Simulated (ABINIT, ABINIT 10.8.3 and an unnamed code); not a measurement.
**Do two plane-wave codes agree on CaC2 (C2/m)?**

Aim: repeat a many-body step on CaC2 (C2/m) in a second program.

Main program and level: ABINIT 10.8.3 and the unnamed code; LDA and many-body steps on it, plane waves.

## (1) Set-up

It takes space group C2/m (No. 12, monoclinic). The conventional cell has a = 7.158 Å, b = 3.831 Å, c = 7.416 Å, α = 90.00°, β = 106.97°, γ = 90.00°. Nearest to Ca lie 9 C at 2.57 to 2.92 Å. Nearest to C lie 1 C at 1.25 Å and 4 Ca at 2.61 to 2.77 Å. Nearest to C lie 1 C at 1.25 Å and 5 Ca at 2.57 to 2.92 Å. Farther neighbours are not listed.

The cell and positions are those that the Materials Project relaxed with its own functionals (PBE, PBE+U or r2SCAN), kept fixed.

## (2) Empty states on the mesh, 4×4×2 mesh, 338 bands

This step: ABINIT 10.8.3; DFT, LDA, plane waves, norm-conserving pseudopotentials.

The sums over transitions need many empty states on a uniform mesh; this step solves for them.

File run.abi:

```
acell 3*1.0 Angstrom
rprim 
  3.578898933300 -1.915293625000 -0.000000000000
  3.578898933300 1.915293625000 0.000000000000
  -2.164249283300 0.000000000000 7.092929654600
ntypat 2
znucl 20 6
natom 6
typat 1 1 2 2 2 2
xred 
  0.797409330000 0.797409330000 0.753510350000
  0.202590670000 0.202590670000 0.246489650000
  0.079222430000 0.079222430000 0.564307530000
  0.920777570000 0.920777570000 0.435692470000
  0.451857890000 0.451857890000 0.058250210000
  0.548142110000 0.548142110000 0.941749790000
pp_dirpath "pseudos"
pseudos "Ca.upf, C.upf"
ecut 37
ngkpt 4 4 2
nshiftk 1
shiftk 0 0 0
kptopt 1
chksymbreak 0
iscf -2
irdden 1
istwfk *1
nband 338
nbdbuf 30
tolwfr 1e-09
nstep 60
prtvol 0
indata_prefix "in"
outdata_prefix "out"
tmpdata_prefix "tmp"
```

Run with:

```console
OMP_NUM_THREADS=1 mpirun -n 4 abinit run.abi > log
```

Numbers of over 12 decimals in the logs are rounded to 6 here.

Output:

```text
.Version 10.8.3 of ABINIT. v10.8.2 released Aug 2026.

 Symmetries : space group C2/m (# 12); Bravais mC (1-face-center monocl.)
[... echo of the input left out ...]
== DATASET  1 ==================================================================
-   mpi_nproc: 4, omp_nthreads: 1 (-1 if OMP is not activated)

--- !DatasetInfo
iteration_state: {dtset: 1, }
dimensions: {natom: 6, nkpt: 14, mband: 338, nsppol: 1, nspinor: 1, nspden: 1, mpw: 7080, }
cutoff_energies: {ecut:  37.0, pawecutdg:  -1.0, }
[...]
4.24384    4.24415    4.25900    4.26338    4.27006    4.28185    4.29156    4.30610
   4.33574    4.34826    4.35177    4.37484    4.37993    4.42079    4.44674    4.47266
   4.47959    4.48118
 prteigrs : prtvol=0 or 1, do not print more k-points.

== END DATASET(S) ==============================================================
================================================================================

 -outvars: echo values of variables after computation  --------
            nband         338
             nkpt          14
          spgroup          12
 [... the other variables as echoed above ...]

 Calculation completed.
```

The job ended after 9.5 min (4 MPI ranks of Arm Neoverse V1, shared host; peak memory 0.91 GiB; 38 min of CPU time).

Numbers from this step:

```yaml
gap: 2.180 eV
k_of_the_valence_top: 0.5, 0.5, 0.5
k_of_the_conduction_bottom: 0.5, 0, 0.5
least_direct_gap: 2.620 eV
k_points_computed: 14
lowest_point_of_the_top_converged_band_above_the_valence_top: 109.7843 eV
```

On this mesh the gap is 2.180 eV.

The density comes from a self-consistent run that is not shown.

## (3) Screening, 4×4×2 mesh, 136 bands, screening to 141.5 eV

The RPA dielectric matrix is built and inverted for each q.

This step: RPA screening on LDA, plane waves, norm-conserving pseudopotentials.

Edit run.abi of step 2 so:

```diff
@@ -24,10 +24,11 @@
 chksymbreak 0
-iscf -2
-irdden 1
 istwfk *1
-nband 338
-nbdbuf 30
-tolwfr 1e-09
-nstep 60
-prtvol 0
+occopt 1
+irdwfk 1
+optdriver 3
+nband 136
+ecuteps 5.2
+inclvkb 2
+awtr 1
+symchi 1
 indata_prefix "in"
```

Output:

```text
.Version 10.8.3 of ABINIT. v10.8.2 released Aug 2026.

 Symmetries : space group C2/m (# 12); Bravais mC (1-face-center monocl.)
[... echo of the input left out ...]
== DATASET  1 ==================================================================
-   mpi_nproc: 4, omp_nthreads: 1 (-1 if OMP is not activated)

--- !DatasetInfo
iteration_state: {dtset: 1, }
dimensions: {natom: 6, nkpt: 14, mband: 136, nsppol: 1, nspinor: 1, nspden: 1, mpw: 7080, }
cutoff_energies: {ecut:  37.0, pawecutdg:  -1.0, }
electrons: {nelect:   3.60000000E+01, charge:   0.00000000E+00, occopt:   1.00000000E+00, tsmear:   1.00000000E-02, }

 SCREENING: Calculation of the susceptibility and dielectric matrices

 Based on a program developped by R.W. Godby, V. Olevano, G. Onida, and L. Reining.
 Incorporated in ABINIT by V. Olevano, G.-M. Rignanese, and M. Torrent.
.Using double precision arithmetic ; gwpc =  8

[... cell and pseudopotentials left out ...]
--------------------------------------------------------------------------------

 ==== K-mesh for the wavefunctions ====
 Number of points in the irreducible wedge :    14
[... list of points left out ...]
 Together with  4 symmetry operations and time-reversal symmetry
 yields    32 points in the full Brillouin Zone.

 ==== Q-mesh for the screening function ====
 Number of points in the irreducible wedge :    14
[... list of points left out ...]
 Together with  4 symmetry operations and time-reversal symmetry
 yields    32 points in the full Brillouin Zone.

 setmesh: FFT mesh size selected  =    27x   27x   54
          total number of points  =        39366

 vcoul_init : cutoff-mode = AUXILIARY_FUNCTION
 q-points for optical limit:   1
     1)      0.000010    0.000020    0.000030

- screening: taking advantage of time-reversal symmetry
- Maximum band index for partially occupied states nbvw = 18
- Remaining bands to be divided among processors   nbcw = 118
- Number of bands treated by each node ~29

 Number of electrons calculated from density =   36.0000; Expected =   36.0000
 average of density, n =  0.054861
 r_s =    1.6326
 omega_plasma =   22.5938 [eV]

 calculating chi0 at frequencies [eV] :
  1    0.000000E+00    0.000000E+00
  2    0.000000E+00    2.259375E+01

--------------------------------------------------------------------------------
  q-point number  1        q = ( 0.000000, 0.000000, 0.000000) [r.l.u.]
--------------------------------------------------------------------------------
[... chi0 elements left out ...]
 For q-point:  0.000010 0.000020 0.000030
  dielectric constant =   3.8873
  dielectric constant without local fields =   4.7886

  Average fulfillment of the sum rule on Im[epsilon] for q-point    1 :     68.14  [%]
[... wings left out ...]
  q-point number  2        q = ( 0.250000, 0.000000, 0.000000) [r.l.u.]
--------------------------------------------------------------------------------
[... chi0 elements left out ...]
  Average fulfillment of the sum rule on Im[epsilon] for q-point    2 :     72.92  [%]

 [... 12 further q-points ...]
```

It took 2.7 min on 4 MPI ranks; peak memory 2.4 GiB; 11 min of CPU time.

This step gave:

| Item | Value |
| --- | --- |
| ε∞ with local fields, on this mesh, along the program's q direction | 3.887 |
| the same without local fields | 4.789 |
| plasma frequency | 22.59 eV |
| plane waves in the screening matrix | 361 |

Local fields lower ε∞ by 19 %. On a Γ-centred mesh this coarse the value itself is usually too large, while a short band sum pulls it down.

## (4) ABINIT, norm-conserving, Godby-Needs plasmon pole

The self-energy is evaluated for the states that the input lists, and the levels follow from it, in one-shot runs by the linearised quasiparticle equation.

This step: G0W0 on LDA, plane waves, norm-conserving pseudopotentials.

Edit run.abi of step 3 so:

```diff
@@ -27,8 +27,19 @@
 irdwfk 1
-optdriver 3
+optdriver 4
 nband 136
+gwcalctyp 0
+ecutsigx 37
+symsigma 1
+nkptgw 3
+kptgw 
+  0.5000000000 0.5000000000 0.5000000000
+  0.5000000000 0.0000000000 0.5000000000
+  0.0000000000 0.0000000000 0.0000000000
+bdgw 
+  17 20
+  17 20
+  17 20
 ecuteps 5.2
-inclvkb 2
-awtr 1
-symchi 1
+irdscr 1
+ppmodel 1
 indata_prefix "in"
```

Output:

```text
.Version 10.8.3 of ABINIT. v10.8.2 released Aug 2026.

 Symmetries : space group C2/m (# 12); Bravais mC (1-face-center monocl.)
[... echo of the input left out ...]
== DATASET  1 ==================================================================
-   mpi_nproc: 4, omp_nthreads: 1 (-1 if OMP is not activated)

--- !DatasetInfo
iteration_state: {dtset: 1, }
dimensions: {natom: 6, nkpt: 14, mband: 136, nsppol: 1, nspinor: 1, nspden: 1, mpw: 7080, }
cutoff_energies: {ecut:  37.0, pawecutdg:  -1.0, }
electrons: {nelect:   3.60000000E+01, charge:   0.00000000E+00, occopt:   1.00000000E+00, tsmear:   1.00000000E-02, }

 SIGMA: Calculation of the GW corrections

 Based on a program developped by R.W. Godby, V. Olevano, G. Onida, and L. Reining.
 Incorporated in ABINIT by V. Olevano, G.-M. Rignanese, and M. Torrent.
.Using double precision arithmetic ; gwpc =  8

[... cell and pseudopotentials left out ...]
--------------------------------------------------------------------------------

 ==== K-mesh for the wavefunctions ====
 Number of points in the irreducible wedge :    14
[... list of points left out ...]
 Together with  4 symmetry operations and time-reversal symmetry
 yields    32 points in the full Brillouin Zone.

 ==== Q-mesh for screening function ====
 Number of points in the irreducible wedge :    14
[... list of points left out ...]
 Together with  4 symmetry operations and time-reversal symmetry
 yields    32 points in the full Brillouin Zone.

 vcoul_init : cutoff-mode = AUXILIARY_FUNCTION
 q-points for optical limit:   1
     1)      0.000010    0.000020    0.000030
 setmesh: FFT mesh size selected  =    45x   45x   75
          total number of points  =       151875

 Number of electrons calculated from density =   36.0000; Expected =   36.0000
 average of density, n =  0.054861
 r_s =    1.6326
 omega_plasma =   22.5938 [eV]

 === KS Band Gaps ===
  >>>> For spin  1
   Minimum direct gap =   2.6197 [eV], located at k-point      :   0.5000  0.0000  0.5000
   Fundamental gap    =   2.1803 [eV], Top of valence bands at :   0.5000  0.5000  0.5000
                                       Bottom of conduction at :   0.5000  0.0000  0.5000
 SIGMA fundamental parameters:
 PLASMON POLE MODEL  1
 number of plane-waves for SigmaX                 7077
 number of plane-waves for SigmaC and W            361
 number of plane-waves for wavefunctions          7077
 number of bands                                   136
 number of independent spin polarizations            1
 number of spinorial components                      1
 number of k-points in IBZ                          14
 number of q-points in IBZ                          14
 number of symmetry operations                       4
 number of k-points in BZ                           32
 number of q-points in BZ                           32
 number of frequencies for dSigma/dE                 9
 frequency step for dSigma/dE [eV]                0.25
 number of omega for Sigma on real axis              0
 max omega for Sigma on real axis  [eV]           0.00
 zcut for avoiding poles [eV]                     0.10

 EPSILON^-1 parameters (SCR file):
 dimension of the eps^-1 matrix on file            361
 dimension of the eps^-1 matrix used               361
 number of plane-waves for wavefunctions          7077
 number of bands                                   136
 number of q-points in IBZ                          14
 number of frequencies                               2
 number of real frequencies                          1
 number of imag frequencies                          1

 matrix elements of self-energy operator (all in [eV])

 Perturbative Calculation

--- !SelfEnergy_ee
iteration_state: {dtset: 1, }
kpoint     : [   0.500,    0.500,    0.500, ]
spin       : 1
KS_gap     :    4.447
QP_gap     :    6.867
Delta_QP_KS:    2.419
data: !SigmaeeData |
     Band     E0 <VxcDFT>   SigX SigC(E0)      Z dSigC/dE  Sig(E)    E-E0       E
       17   2.125 -14.384 -18.291   3.030   0.775  -0.291 -15.064  -0.680   1.445
       18   2.227 -14.478 -18.438   3.129   0.775  -0.290 -15.122  -0.644   1.584
       19   6.674 -11.734  -5.640  -3.941   0.825  -0.213  -9.959   1.776   8.450
       20   7.149 -11.508  -5.717  -3.866   0.823  -0.214  -9.923   1.585   8.734

--- !SelfEnergy_ee
iteration_state: {dtset: 1, }
kpoint     : [   0.500,    0.000,    0.500, ]
spin       : 1
KS_gap     :    2.620
QP_gap     :    4.669
Delta_QP_KS:    2.049
data: !SigmaeeData |
     Band     E0 <VxcDFT>   SigX SigC(E0)      Z dSigC/dE  Sig(E)    E-E0       E
       17   1.666 -13.992 -18.173   3.226   0.773  -0.293 -14.730  -0.738   0.928
       18   1.788 -14.117 -18.293   3.268   0.773  -0.294 -14.819  -0.702   1.086
[...]
--- !SelfEnergy_ee
iteration_state: {dtset: 1, }
kpoint     : [   0.000,    0.000,    0.000, ]
spin       : 1
KS_gap     :    3.342
QP_gap     :    5.609
Delta_QP_KS:    2.267
data: !SigmaeeData |
     Band     E0 <VxcDFT>   SigX SigC(E0)      Z dSigC/dE  Sig(E)    E-E0       E
[...]
18   1.958 -13.933 -16.654   1.843   0.781  -0.280 -14.619  -0.686   1.272
       19   5.300 -11.853  -6.579  -3.332   0.814  -0.228 -10.272   1.581   6.880
       20   6.204 -12.931  -7.276  -3.463   0.809  -0.236 -11.158   1.773   7.977

== END DATASET(S) ==============================================================
================================================================================

 -outvars: echo values of variables after computation  --------
           etotal      0.0000000000E+00
            nband         136
             nkpt          14
          spgroup          12
 [... the other variables as echoed above ...]

 Calculation completed.
```

Run time: 46 s. Hardware: 4 MPI ranks; peak memory 2.2 GiB.

Numbers from this step:

| Property | Result |
| --- | --- |
| G0W0 gap on the points computed | 4.171 eV |
| starting gap on the mesh | 2.180 eV |
| k of the valence top | 0.5, 0.5, 0.5 |
| k of the conduction bottom | 0.5, 0, 0.5 |
| Z at the valence top | 0.775 |
| Z at the conduction bottom | 0.82 |
| least direct G0W0 gap on the computed points | 4.669 eV |

The gap on the mesh goes from 2.18 eV to 4.17 eV, a correction of +1.99 eV.

## (5) Screening, 4×4×2 mesh, 136 bands, screening to 141.5 eV

This step: RPA screening on LDA, plane waves, norm-conserving pseudopotentials.

Edit run.abi of step 4 so:

```diff
@@ -27,19 +27,14 @@
 irdwfk 1
-optdriver 4
+optdriver 3
 nband 136
-gwcalctyp 0
-ecutsigx 37
-symsigma 1
-nkptgw 3
-kptgw 
-  0.5000000000 0.5000000000 0.5000000000
-  0.5000000000 0.0000000000 0.5000000000
-  0.0000000000 0.0000000000 0.0000000000
-bdgw 
-  17 20
-  17 20
-  17 20
 ecuteps 5.2
-irdscr 1
-ppmodel 1
+inclvkb 2
+awtr 1
+symchi 1
+gwcalctyp 2
+nfreqre 16
+freqremax 40 eV
+nfreqim 8
+spmeth 1
+nomegasf 120
 indata_prefix "in"
```

Output:

```text
.Version 10.8.3 of ABINIT. v10.8.2 released Aug 2026.

 Symmetries : space group C2/m (# 12); Bravais mC (1-face-center monocl.)
[... echo of the input left out ...]
== DATASET  1 ==================================================================
-   mpi_nproc: 4, omp_nthreads: 1 (-1 if OMP is not activated)

--- !DatasetInfo
iteration_state: {dtset: 1, }
dimensions: {natom: 6, nkpt: 14, mband: 136, nsppol: 1, nspinor: 1, nspden: 1, mpw: 7080, }
cutoff_energies: {ecut:  37.0, pawecutdg:  -1.0, }
electrons: {nelect:   3.60000000E+01, charge:   0.00000000E+00, occopt:   1.00000000E+00, tsmear:   1.00000000E-02, }

 SCREENING: Calculation of the susceptibility and dielectric matrices

 Based on a program developped by R.W. Godby, V. Olevano, G. Onida, and L. Reining.
 Incorporated in ABINIT by V. Olevano, G.-M. Rignanese, and M. Torrent.
.Using double precision arithmetic ; gwpc =  8

[... cell and pseudopotentials left out ...]
--------------------------------------------------------------------------------

 ==== K-mesh for the wavefunctions ====
 Number of points in the irreducible wedge :    14
[... list of points left out ...]
 Together with  4 symmetry operations and time-reversal symmetry
 yields    32 points in the full Brillouin Zone.

 ==== Q-mesh for the screening function ====
 Number of points in the irreducible wedge :    14
[... list of points left out ...]
 Together with  4 symmetry operations and time-reversal symmetry
 yields    32 points in the full Brillouin Zone.

 setmesh: FFT mesh size selected  =    27x   27x   54
          total number of points  =        39366

 vcoul_init : cutoff-mode = AUXILIARY_FUNCTION
 q-points for optical limit:   1
     1)      0.000010    0.000020    0.000030

- screening: taking advantage of time-reversal symmetry
- Maximum band index for partially occupied states nbvw = 18
- Remaining bands to be divided among processors   nbcw = 118
- Number of bands treated by each node ~29

 Number of electrons calculated from density =   36.0000; Expected =   36.0000
 average of density, n =  0.054861
 r_s =    1.6326
 omega_plasma =   22.5938 [eV]

 calculating chi0 at frequencies [eV] :
  1    0.000000E+00    0.000000E+00
  2    2.666667E+00    0.000000E+00
  3    5.333333E+00    0.000000E+00
[...]
23    0.000000E+00    5.754235E+01
 24    0.000000E+00    8.102025E+01

--------------------------------------------------------------------------------
  q-point number  1        q = ( 0.000000, 0.000000, 0.000000) [r.l.u.]
--------------------------------------------------------------------------------
[... chi0 elements left out ...]
  [... further frequencies ...]

 No. of calculated frequencies >  15, stop printing
 For q-point:  0.000010 0.000020 0.000030
  dielectric constant =   3.9037
  dielectric constant without local fields =   4.8141

  Average fulfillment of the sum rule on Im[epsilon] for q-point    1 :     68.15  [%]
[... wings left out ...]
  q-point number  2        q = ( 0.250000, 0.000000, 0.000000) [r.l.u.]
--------------------------------------------------------------------------------
[... chi0 elements left out ...]
  [... further frequencies ...]

 No. of calculated frequencies >  15, stop printing
  Average fulfillment of the sum rule on Im[epsilon] for q-point    2 :     72.92  [%]

 [... 12 further q-points ...]
```

It took 4.3 min on 4 MPI ranks; peak memory 3 GiB.

This step gave:

```
ε∞ with local fields, on this mesh, along the program's q direction : 3.904
the same without local fields                                       : 4.814
plasma frequency                                                    : 22.59 eV
plane waves in the screening matrix                                 : 361
```

(Part 1 of 3 ends here.)

[Paths, hosts, dates, memory and timing lines, banners, echoed tables and standing remarks are left out of the program output.]

[Logs are printed without paths, hosts, clocks, repeated set-up lines and the standing remarks that a program may print on its own settings, such as how far it seeks lower states.]

[Runs of the session that timed out or met a known fault of the program may be left out.]

[Hosts, paths, dates, database ids (printed as entryN), source tags and the programs' standing remarks are cut or masked in the printed files.]

[G0W0 gaps are taken among the corrected bands and points alone; a level outside them can change the order at an edge.]

[Where the unnamed code stands beside ABINIT at settings called matched, ABINIT's density can come from a denser mesh and the files from another edition; pairs whose starting gaps differed by over 0.03 eV were left out, so agreement reads better than it is.]
